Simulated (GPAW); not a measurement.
CaHI (P4/nmm), treated twice.

```xyz
6
Lattice="4.0710 0.0000 0.0000 0.0000 4.0710 0.0000 0.0000 0.0000 8.9410" Properties=species:S:1:pos:R:3 pbc="T T T"
Ca    0.0000    2.0355    1.4306
Ca    2.0355    0.0000    7.5104
H     0.0000    0.0000    0.0000
H     2.0355    2.0355    0.0000
I     0.0000    2.0355    6.0352
I     2.0355    0.0000    2.9058
```

The cell and positions come from the Crystallography Open Database and are kept as given unless a step says otherwise. Spin-orbit coupling is left out unless a run names it.

The first (GPAW, G0W0 on LDA, PAW, 4×4×1 mesh, 231 bands, screening to 78 eV, Godby-Needs plasmon pole) moved the gap on the mesh from 3.15 eV to 4.84 eV.

**Question.** What gap does the second give (GPAW, one-shot Hartree-Fock on LDA, PAW, 4×4×1 mesh, static)?

10.35 eV, that is +5.51 eV from the first. Without screening, exchange opens the gap far too much.

The 4×4×1 mesh is coarse for this cell, which bears on the long-range parts of exchange and screening.

Wall times in the study that this comes from, which may hold more runs than are used here (GPAW, CaHI, 6 atoms, cutoff 600 eV), all on 4 MPI ranks of Arm Neoverse V2, shared host:

| run | level | k-mesh | bands | screening cutoff | frequencies | wall time |
| --- | --- | --- | --- | --- | --- | --- |
| SCF | LDA | 6×6×4 | – | – | – | 49 s |
| states at fixed density | LDA | 4×4×1 | 508 | – | – | 3.9 min |
| G0W0 | LDA | 4×4×1 | 231 | 78 eV | plasmon pole | 64 s |
| hybrid levels | Hartree-Fock on LDA | 4×4×1 | – | – | – | 3.1 s |

Each time is that of one step. Some steps read the files of earlier runs, which need not all be listed here.

[Paths, hosts, dates, memory and timing lines, banners, echoed tables and standing remarks are left out of the program output.]

[Logs are printed without paths, hosts, clocks, repeated set-up lines and the standing remarks that a program may print on its own settings, such as how far it seeks lower states.]

[Runs of the session that timed out or met a known fault of the program may be left out.]

[Hosts, paths, dates, database ids (printed as entryN), source tags and the programs' standing remarks are cut or masked in the printed files.]
